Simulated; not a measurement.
## Na_i (8-fold void) (−1) in a 54-atom cell of NaI (Fm-3m)

Aim: the structure, spin and electronic states of Na_i (8-fold void) in NaI (Fm-3m) with charge −1. The model is a cell of 54 host atoms with 1 Na put in.

Main program and level: unnamed code; plane-wave PAW DFT, PBEsol; relaxation and single points of a defect supercell at fixed charge in a uniform background.

### 1. The structure

The cell holds 55 atoms: 28 Na and 27 I. Cell: a = 13.582 Å, b = 13.582 Å, c = 13.582 Å, α = 60.0°, β = 60.0°, γ = 60.0°. It derives from NaI (space group Fm-3m). Nearest the centre at fractional (0.750, 0.083, 0.750): Na55 at 0.00 Å, I54 at 2.77 Å, Na41 at 2.77 Å, Na5 at 2.77 Å, I24 at 2.77 Å, I40 at 2.77 Å, Na37 at 2.77 Å, I42 at 2.77 Å. The cell carries charge −1.

As a file:

```xyz
55
Lattice="0.0000 9.6039 9.6039 9.6039 0.0000 9.6039 9.6039 9.6039 0.0000" Properties=species:S:1:pos:R:3 pbc="T T T"
Na    0.0000    0.0000    0.0000
I     3.2013    3.2013    3.2013
Na    3.2013    3.2013    0.0000
I     6.4026    6.4026    3.2013
Na    6.4026    6.4026    0.0000
I     9.6039    9.6039    3.2013
Na    3.2013    0.0000    3.2013
I     6.4026    3.2013    6.4026
Na    6.4026    3.2013    3.2013
I     9.6039    6.4026    6.4026
Na    9.6039    6.4026    3.2013
I    12.8052    9.6039    6.4026
Na    6.4026    0.0000    6.4026
I     9.6039    3.2013    9.6039
Na    9.6039    3.2013    6.4026
I    12.8052    6.4026    9.6039
Na   12.8052    6.4026    6.4026
I    16.0065    9.6039    9.6039
Na    0.0000    3.2013    3.2013
I     3.2013    6.4026    6.4026
Na    3.2013    6.4026    3.2013
I     6.4026    9.6039    6.4026
Na    6.4026    9.6039    3.2013
I     9.6039   12.8052    6.4026
Na    3.2013    3.2013    6.4026
I     6.4026    6.4026    9.6039
Na    6.4026    6.4026    6.4026
I     9.6039    9.6039    9.6039
Na    9.6039    9.6039    6.4026
I    12.8052   12.8052    9.6039
Na    6.4026    3.2013    9.6039
I     9.6039    6.4026   12.8052
Na    9.6039    6.4026    9.6039
I    12.8052    9.6039   12.8052
Na   12.8052    9.6039    9.6039
I    16.0065   12.8052   12.8052
Na    0.0000    6.4026    6.4026
I     3.2013    9.6039    9.6039
Na    3.2013    9.6039    6.4026
I     6.4026   12.8052    9.6039
Na    6.4026   12.8052    6.4026
I     9.6039   16.0065    9.6039
Na    3.2013    6.4026    9.6039
I     6.4026    9.6039   12.8052
Na    6.4026    9.6039    9.6039
I     9.6039   12.8052   12.8052
Na    9.6039   12.8052    9.6039
I    12.8052   16.0065   12.8052
Na    6.4026    6.4026   12.8052
I     9.6039    9.6039   16.0065
Na    9.6039    9.6039   12.8052
I    12.8052   12.8052   16.0065
Na   12.8052   12.8052   12.8052
I    16.0065   16.0065   16.0065
Na    8.0033   14.4059    8.0033
```

Screening for the image-charge correction: ε∞ = 3.48, ε0 = 7.34, from a response run on this crystal (DFPT, PBEsol) at that run's own cell.

The cell's shortest repeat is 13.6 Å.

Spin is on, and the cell's moment is fixed at 2 μB.

### 2. Geometry, PBEsol

Each atom starts 0.05 Å or so off its site in a random direction: a symmetric start keeps its symmetry, and would miss off-centre moves and Jahn–Teller distortions. Forces are taken at one point at (¼, ¼, ¼). The cell holds 1 electron more than the neutral one, with a uniform background that keeps it neutral on the whole. The moment is locked at 2 μB to get this spin state; other moments, where tried, are runs of their own.

qm1_M2.relax/input.yaml

```yaml
crystal:
  lattice:
    - [0.0, 3.20130261, 3.20130261]
    - [3.20130261, 0.0, 3.20130261]
    - [3.20130261, 3.20130261, 0.0]
  atoms:
    - { symbol: Na, position: [0.0, 0.0, 0.0] }
    - { symbol: I, position: [0.5, 0.5, 0.5] }
  supercell: [3, 3, 3]
  defects: [{ interstitial: { symbol: Na, position: [0.75, 0.083333, 0.75] } }]
total_charge: -1
basis:
  ecutwfc: 420
  xc_grid: 2
hamiltonian:
  xc: pbesol
  pseudopotentials: { kind: paw, paw: { folder: soft_1 }, xc_functional: pbe }
kpoints:
  mp_grid: { grid: [1, 1, 1], shift: [0.25, 0.25, 0.25] }
magnetization:
  spin_polarized: true
  initial_magnetization: 2
  spin_locking: { lock_magnetization: hard }
scf:
  occupations: { method: fixed }
  max_iter: 100
output:
  forces: true
  charged_corrections: { epsilon: 3.48, static_epsilon: 7.34 }
relax:
  f_tol: 0.02
  max_steps: 80
  random_displacement: { amplitude: 0.05, seed: 5502 }
checkpoint:
  write: "../qm1_M2.relax.run"
  compress: false
  write_wavefunctions: true
  write_every: 100000
```

Command:

```console
$ dft run input.yaml --threads 4 --pin off --max-ram 15073MiB --backend cpu --events-out ev --progress --plain --runs-dir out
```

Numbers of over 12 decimals in the logs are rounded to 6 here.

Log:

```text
[... repeated set-up lines and file paths are left out, and long positions are rounded to six places ...]
Engine: dft, aarch64-unknown-linux-gnu
Pseudopotentials: kind: paw
Pseudopotential: Na, paw, valence charge 9, recommended cutoff 420 eV (normal), soft_1/Na.paw
Pseudopotential: I, paw, valence charge 17, recommended cutoff 420 eV (normal), soft_1/I.paw
Functional definition: PBEsol
  exchange = pbesol_x
  correlation = pbesol_c
Crystal: 55 atoms, lattice volume = 1771.634 Å³
Basis set: ecut = 420 eV, 34621 PW (Γ), exchange–correlation on 192×192×192 points (8 copies of the dense FFT grid, shifted against one another)
Bands: 429, of which v1, the nominal top of the filled ones, is band 356 counted from 1 (355 counted from 0)
Symmetry: 1 space group operations
k-points: 1
Non-local potential: Na, projectors of the file, l = 0: 3, l = 1: 2, l = 2: 1
Non-local potential: I, projectors of the file, l = 0: 2, l = 1: 2, l = 2: 2, l = 3: 1
PAW form: soft (Blöchl's): semilocal exchange-correlation on the pseudo side does not see the compensation charge
PAW frozen core: Na, regenerated for the run's functional, and the local potential with it (the file was generated under x = pbe(κ = 0.804, μ = 0.219515), c = pbe(β = 0.066725))
PAW frozen core: I, regenerated for the run's functional, and the local potential with it (the file was generated under x = pbe(κ = 0.804, μ = 0.219515), c = pbe(β = 0.066725))
PAW one-centre angular grid: Na, 110 points (default); XC on 64 Gauss nodes
PAW one-centre angular grid: I, 590 points (default); XC on 64 Gauss nodes
Initial density: superposition of atomic densities (chi_scale 0.1, normalization cell, long waves kept (reshape's long-wave potential 0.22 eV rms))
Starting moments: Σ|m| = 2 μB on 55 of 55 sites
Initial wavefunctions: pseudopotential atomic-orbital guess
Functional: x = pbesol(κ = 0.804, μ = 0.123457), c = pbesol(β = 0.046)
SCF iter   1: F=—  HF=-242091.150009 eV  |F-HF|=—  |Δ(HF+E_count)|=         —  Δρ=3.22e-2 (↑2.96e-2 ↓3.22e-2)  dr2=7.98e1  dr2_m=1.11e-1  M=2.000 μB ∫|m|=2.007 μB  β_m=0.30  ethr=3.10e-3  ⟨swp⟩=6.0  Hψ=2474  notcnv=0  defer=140
preconditioner: auto → Resta (q_TF=auto, 2.344 Å⁻¹)  ε∞=3.8  [insulator: Δε(μ)=0.055 eV  Ē_g=6.799 eV  n_scr=386 (ndim 8)  ℏωp=11.3 eV  f_vac=0.004  ε∞_Penn≈3.8]
spin=Collinear: Resta preconditioning applied to the charge; magnetization (m = ρ↑ − ρ↓) channel mixes plain (no charge-response kernel on spin).
SCF iter   2: F=—  HF=-242069.645732 eV  |F-HF|=—  |Δ(HF+E_count)|=    2.15e1  Δρ=1.94e-2 (↑1.75e-2 ↓1.94e-2)  dr2=3.19e1  dr2_m=5.12e-2  M=2.000 μB ∫|m|=2.010 μB  β_m=0.53  ethr=3.10e-3  ⟨swp⟩=3.5  Hψ=1358  notcnv=0  defer=140
SCF iter   3: F=—  HF=-242056.184422 eV  |F-HF|=—  |Δ(HF+E_count)|=    1.35e1  Δρ=4.02e-3 (↑4.02e-3 ↓3.64e-3)  dr2=1.51e0  dr2_m=1.96e-2  M=2.000 μB ∫|m|=2.051 μB  β_m=0.77  ethr=3.10e-3  ⟨swp⟩=3.5  Hψ=1364  notcnv=0  defer=140
SCF iter   4: F=—  HF=-242055.773421 eV  |F-HF|=—  |Δ(HF+E_count)|=   4.11e-1  Δρ=1.15e-3 (↑1.15e-3 ↓1.02e-3)  dr2=1.60e-1  dr2_m=2.73e-3  M=2.000 μB ∫|m|=2.087 μB  β_m=0.80  ethr=2.12e-4  ⟨swp⟩=5.0  Hψ=1689  notcnv=0  defer=142
SCF iter   5: F=—  HF=-242055.744585 eV  |F-HF|=—  |Δ(HF+E_count)|=   2.88e-2  Δρ=4.93e-4 (↑4.93e-4 ↓4.47e-4)  dr2=2.10e-2  dr2_m=6.86e-4  M=2.000 μB ∫|m|=2.096 μB  β_m=0.90  ethr=2.25e-5  ⟨swp⟩=4.0  Hψ=1446  notcnv=0  defer=142
SCF iter   6: F=—  HF=-242055.748221 eV  |F-HF|=—  |Δ(HF+E_count)|=   3.64e-3  Δρ=1.94e-4 (↑1.94e-4 ↓1.26e-4)  dr2=4.04e-3  dr2_m=8.64e-5  M=2.000 μB ∫|m|=2.098 μB  β_m=0.95  ethr=2.96e-6  ⟨swp⟩=4.5  Hψ=1445  notcnv=0  defer=142
SCF iter   7: F=—  HF=-242055.747150 eV  |F-HF|=—  |Δ(HF+E_count)|=   1.07e-3  Δρ=6.56e-5 (↑6.56e-5 ↓4.26e-5)  dr2=3.95e-4  dr2_m=1.03e-5  M=2.000 μB ∫|m|=2.098 μB  β_m=0.97  ethr=5.68e-7  ⟨swp⟩=3.0  Hψ=1577  notcnv=0  defer=142
SCF iter   8: F=—  HF=-242055.747244 eV  |F-HF|=—  |Δ(HF+E_count)|=   9.41e-5  Δρ=2.30e-5 (↑2.30e-5 ↓1.42e-5)  dr2=5.12e-5  dr2_m=1.07e-6  M=2.000 μB ∫|m|=2.098 μB  β_m=0.99  ethr=5.54e-8  ⟨swp⟩=3.0  Hψ=1441  notcnv=0  defer=142
SCF iter   9: F=—  HF=-242055.747251 eV  |F-HF|=—  |Δ(HF+E_count)|=   6.55e-6  Δρ=1.14e-5 (↑1.14e-5 ↓9.33e-6)  dr2=1.09e-5  dr2_m=1.25e-7  M=2.000 μB ∫|m|=2.098 μB  β_m=0.99  ethr=1.40e-9  ⟨swp⟩=5.5  Hψ=2681  notcnv=0
SCF iter  10: F=-242055.747249 eV  HF=-242055.747249 eV  |F-HF|=9.29e-8  |Δ(HF+E_count)|=   1.59e-6  Δρ=3.24e-6 (↑3.15e-6 ↓3.24e-6)  dr2=5.37e-7  dr2_m=2.51e-8  M=2.000 μB ∫|m|=2.098 μB  ethr=1.40e-9  ⟨swp⟩=5.0  Hψ=2490  notcnv=0
SCF 1 converged in 10 iterations: F = -242055.747249 eV  dr2 = 5.37e-7
  greatest PAW one-centre occupation: 0.999 electrons in one spin orbital (limit 2), on the Na atom at site 54 (counted from 0), in its partial waves of l = 0
relax step   1: F+E_penalty+E_count = -242055.74724935 eV  Δ(F+E_penalty+E_count) = +0.000e0 eV  max|allowed force component| = 5.802e-1 eV/Å  Δτ_max = 0.0000 Å  (10 SCF iters, dr2 threshold 1.00e-5 eV, accepted)
[... the SCF cycles and remarks between the steps are left out from here to the last step ...]
relax step   2: F+E_penalty+E_count = -242056.35867316 eV  Δ(F+E_penalty+E_count) = -6.114e-1 eV  max|allowed force component| = 3.039e-1 eV/Å  Δτ_max = 0.1798 Å  (6 SCF iters, dr2 threshold 2.10e-5 eV, accepted)
relax step   3: F+E_penalty+E_count = -242056.64142923 eV  Δ(F+E_penalty+E_count) = -2.828e-1 eV  max|allowed force component| = 1.234e-1 eV/Å  Δτ_max = 0.1948 Å  (7 SCF iters, dr2 threshold 5.77e-6 eV, accepted)
relax step   4: F+E_penalty+E_count = -242056.72443180 eV  Δ(F+E_penalty+E_count) = -8.300e-2 eV  max|allowed force component| = 8.185e-2 eV/Å  Δτ_max = 0.2000 Å  (7 SCF iters, dr2 threshold 2.51e-6 eV, accepted)
relax step   5: F+E_penalty+E_count = -242056.76341264 eV  Δ(F+E_penalty+E_count) = -3.898e-2 eV  max|allowed force component| = 4.438e-2 eV/Å  Δτ_max = 0.1923 Å  (7 SCF iters, dr2 threshold 1.10e-6 eV, accepted)
relax step   6: F+E_penalty+E_count = -242056.77624903 eV  Δ(F+E_penalty+E_count) = -1.284e-2 eV  max|allowed force component| = 1.707e-2 eV/Å  Δτ_max = 0.2000 Å  (7 SCF iters, dr2 threshold 5.79e-7 eV, accepted)
relax step   7: F+E_penalty+E_count = -242056.77624907 eV  Δ(F+E_penalty+E_count) = -4.040e-8 eV  max|allowed force component| = 1.701e-2 eV/Å  Δτ_max = 0.0000 Å  (3 SCF iters, accepted)
relax step   8: F+E_penalty+E_count = -242056.77694575 eV  Δ(F+E_penalty+E_count) = -6.967e-4 eV  max|allowed force component| = 2.052e-2 eV/Å  Δτ_max = 0.0336 Å  (7 SCF iters, accepted)
relax step   9: F+E_penalty+E_count = -242056.77830148 eV  Δ(F+E_penalty+E_count) = -1.356e-3 eV  max|allowed force component| = 6.181e-3 eV/Å  Δτ_max = 0.0170 Å  (5 SCF iters, dr2 threshold 4.19e-7 eV, accepted)
iter 1 solved again at ethr=4.69e-11 eV; its pass at ethr=3.10e-3 eV (dr2=3.34e-7 eV) is discarded
SCF iter   1: F=—  HF=-242056.778302 eV  |F-HF|=—  |Δ(HF+E_count)|=         —  Δρ=1.80e-6 (↑1.76e-6 ↓1.80e-6)  dr2=3.34e-7  dr2_m=8.28e-10  M=2.000 μB ∫|m|=2.064 μB  β_m=0.30  ethr=4.69e-11  ⟨swp⟩=1.0  Hψ=2240  notcnv=0  defer=140
SCF iter   2: F=—  HF=-242056.778302 eV  |F-HF|=—  |Δ(HF+E_count)|=   1.11e-8  Δρ=1.35e-6 (↑1.32e-6 ↓1.35e-6)  dr2=1.84e-7  dr2_m=4.95e-10  M=2.000 μB ∫|m|=2.064 μB  β_m=0.65  ethr=4.69e-11  ⟨swp⟩=1.5  Hψ=727  notcnv=0  defer=140
SCF iter   3: F=-242056.778302 eV  HF=-242056.778302 eV  |F-HF|=1.80e-9  |Δ(HF+E_count)|=   4.42e-8  Δρ=2.32e-7 (↑2.32e-7 ↓2.26e-7)  dr2=5.64e-9  dr2_m=1.00e-11  M=2.000 μB ∫|m|=2.064 μB  ethr=1.40e-11  ⟨swp⟩=2.5  Hψ=2298  notcnv=0
SCF 10 converged in 3 iterations: F = -242056.778302 eV  dr2 = 5.64e-9
relax step  10: F+E_penalty+E_count = -242056.77830157 eV  Δ(F+E_penalty+E_count) = -9.310e-8 eV  max|allowed force component| = 6.053e-3 eV/Å  Δτ_max = 0.0000 Å  (3 SCF iters, accepted)
NSCF: frozen V_eff on 1 k-points
the band table was solved once a step of the walk had ended and its energy, with any forces and stress, was formed, with the checks that follow a solve (3919 applications of the Hamiltonian). They found nothing against the state; [...]
SCF converged after 3 iterations
Magnetization: 2.0000 μB (357.0000 up, 355.0000 down)
Absolute magnetization: 2.0493 μB (∫|ρ↑−ρ↓|, with the PAW one-centre terms)
Spin contamination: 0.0020 ħ² per cell (⟨S²⟩ above its minimum at these occupations)
Per-site moments (μB) at R_I (Å): [(0.015238, 1.315260), (0.00435925, 1.315889), (0.00817371, 1.306755), [... 52 left out ...]
Free energy (F): -242056.778302 eV
Harris-Foulkes:  -242056.778302 eV  (|F-HF|=1.80e-9)
Internal energy: -242056.778302 eV  (E = F + TS)
E sigma→0 (E₀):  -242056.778302 eV
Fermi energy:    7.396537 (↑ 7.628588, ↓ 3.339630) eV
--- Per-component energies (eV) ---
  E_band       = -16517.300146
  E_kinetic    = 7508.990577
  E_local      = -99681.140590  (includes V_loc(G=0)·N_el)
  E_nonlocal   = 11016.290440
  E_hartree    = 40327.514492
  E_xc         = -3929.523005
  E_vxc        = -4334.378788  (∫ρ·V_xc dr)
  E_paw        = -134977.007446  (= ΣΔE_a)
  E_vpaw       = -11682.019403  (= ΣTr[D̂ρ^β])
  E_aug_tail   = -0.066074  (compensation charges beyond the density's cutoff)
  E_ewald      = -62334.495790
  E_core_change = 12.659095  (= ΣΔE_core)
  E_smearing   = -0.000000  (= −TS)
  E_closure    = 0.000000  (closes the sum)
  E_deformation_potential = -10.636463  (in the stress; not in F)
  Σ components = -242056.778302   (vs F -242056.778302, Δ=0.00e0)
--- Forces (eV/Å), atoms counted from 1 ---
  atom   1  Na    -0.00030897     0.00149600    -0.00020802
  atom   2  I     -0.00225227     0.00199387    -0.00152790
  [... 2 atoms left out ...]
  atom   5  Na     0.00156131    -0.00061137     0.00074350
  [... 18 atoms left out ...]
  atom  24  I     -0.00059647     0.00014995    -0.00299844
  [... 11 atoms left out ...]
  atom  36  I     -0.00161235    -0.00211081     0.00352578
  atom  37  Na     0.00074002    -0.00045345     0.00167605
  [... 2 atoms left out ...]
  atom  40  I     -0.00330691     0.00076145    -0.00103411
  atom  41  Na     0.00177056     0.00163346     0.00179720
  atom  42  I     -0.00504913    -0.00301440    -0.00605257
  [... 4 atoms left out ...]
  atom  47  Na     0.00083367     0.00057547     0.00032001
  [... 6 atoms left out ...]
  atom  54  I     -0.00192063     0.00123175    -0.00156312
  atom  55  Na     0.00077532    -0.00119592     0.00055239
  max |Σ_I F_I| component: 1.39e-5 eV/Å
--- Charged-cell corrections in eV (Makov–Payne, q = -1.000 e, ε = 7.340) ---
  F (periodic)     = -242056.778302  (uncorrected; the corrections below are reported, never added to it)
  E_corr1          = +0.234139  (monopole, q²α_M/2εL)
  F Makov-Payne    = -242056.544162  (F + E_corr1; no measured alignment; for a localised charge, not one spread in a band: unchecked)
  no potential alignment in this run, which stands beside a crystal: run the host's input off dft write-host-input, and read the two finished runs by dft place-levels (neither reads a slab, a wire or a sheet, whose cell leaves a vacuum)
--- Band table (eV) ---
  k-point 0 ↑: bands = ["-46.9285", "-46.9282", "-46.9250", "-46.8206", [... 421 left out ...] "11.1820", "11.2287", "11.2680", "11.3051"]
  k-point 0 ↓: bands = ["-46.9251", "-46.9247", "-46.9216", "-46.8178", [... 421 left out ...] "11.2349", "11.2945", "11.3038", "11.3582"]
--- Relaxed structure (10 steps of the walk, 10 accepted, 0 SCFs on fresh bases) ---
  F+E_penalty+E_count = -242056.77830157 eV   max|allowed force component| = 6.053e-3 eV/Å
  atoms:
    - { symbol: Na, position: [3.389076325510457e-5, 6.49502125282329e-5, -0.000194] }
    - { symbol: I, position: [0.167579, 0.167966, 0.167447] }
    [... 2 atoms left out ...]
    - { symbol: Na, position: [0.024677, -0.007506, 0.659331] }
    [... 18 atoms left out ...]
    - { symbol: I, position: [0.476881, 0.187224, 0.853619] }
    [... 11 atoms left out ...]
    - { symbol: I, position: [0.488860, 0.821958, 0.846039] }
    - { symbol: Na, position: [0.659606, -0.007494, 0.024365] }
    [... 2 atoms left out ...]
    - { symbol: I, position: [0.853867, 0.187330, 0.476566] }
    - { symbol: Na, position: [0.640222, -0.026490, 0.639970] }
    - { symbol: I, position: [0.827773, 0.160907, 0.827411] }
    [... 4 atoms left out ...]
    - { symbol: Na, position: [0.659641, 0.357659, 0.659237] }
    [... 6 atoms left out ...]
    - { symbol: I, position: [0.853900, 0.810010, 0.853684] }
    - { symbol: Na, position: [0.730115, 0.063194, 0.729767] }
```

Wall time 9.6 min (4 threads of Arm Neoverse V2, shared host); peak memory 7.4 GiB.

Step by step:

```
step  energy less that of the first step (eV)  largest force component (eV/Å)
   1                                   0.0000                          0.5802
   2                                  -0.6114                          0.3039
   3                                  -0.8942                          0.1234
   4                                  -0.9772                          0.0819
   5                                  -1.0162                          0.0444
   6                                  -1.0290                          0.0171
   7                                  -1.0290                          0.0170
   8                                  -1.0297                          0.0205
   9                                  -1.0311                          0.0062
  10                                  -1.0311                          0.0061
```

The atoms that moved most (Å, from the sites as typed, ahead of the random displacement, the mean shift of all atoms taken out):

```
atom      dx      dy      dz  length
Na41  -0.511  -0.513  -0.511   0.886
Na55  -0.388  -0.388  -0.387   0.671
 I40  -0.027  -0.030   0.393   0.395
 I24   0.392  -0.030  -0.027   0.394
 I54  -0.029   0.390  -0.029   0.393
 Na5  -0.143   0.164   0.162   0.271
Na37   0.162   0.164  -0.142   0.271
Na47   0.162  -0.141   0.164   0.270
```

The largest force component ends at 0.0061 eV/Å, within the tolerance of 0.02 eV/Å. The energy fell by 1.03 eV, counted from the randomly displaced start.

Neighbours of Na55 at the end:

```
atom  distance (Å)
 I54         2.957
 I40         2.958
 I24         2.958
Na41         2.987
 I42         3.249
Na47         3.330
 Na5         3.331
Na37         3.331
```

(Continued in part 2 of 2.)

[Logs are printed without paths, hosts, clocks, repeated set-up lines and the standing remarks that a program may print on its own settings, such as how far it seeks lower states.]

[Hosts, paths, dates, database ids (printed as entryN), source tags and the programs' standing remarks are cut or masked in the printed files.]

[A defect's name tells the site on which it was built; relaxed atoms can leave that site.]

[For some hosts the program warned that the k-mesh of the response run may be too coarse for force constants and the static dielectric constant; such warnings are not shown here.]
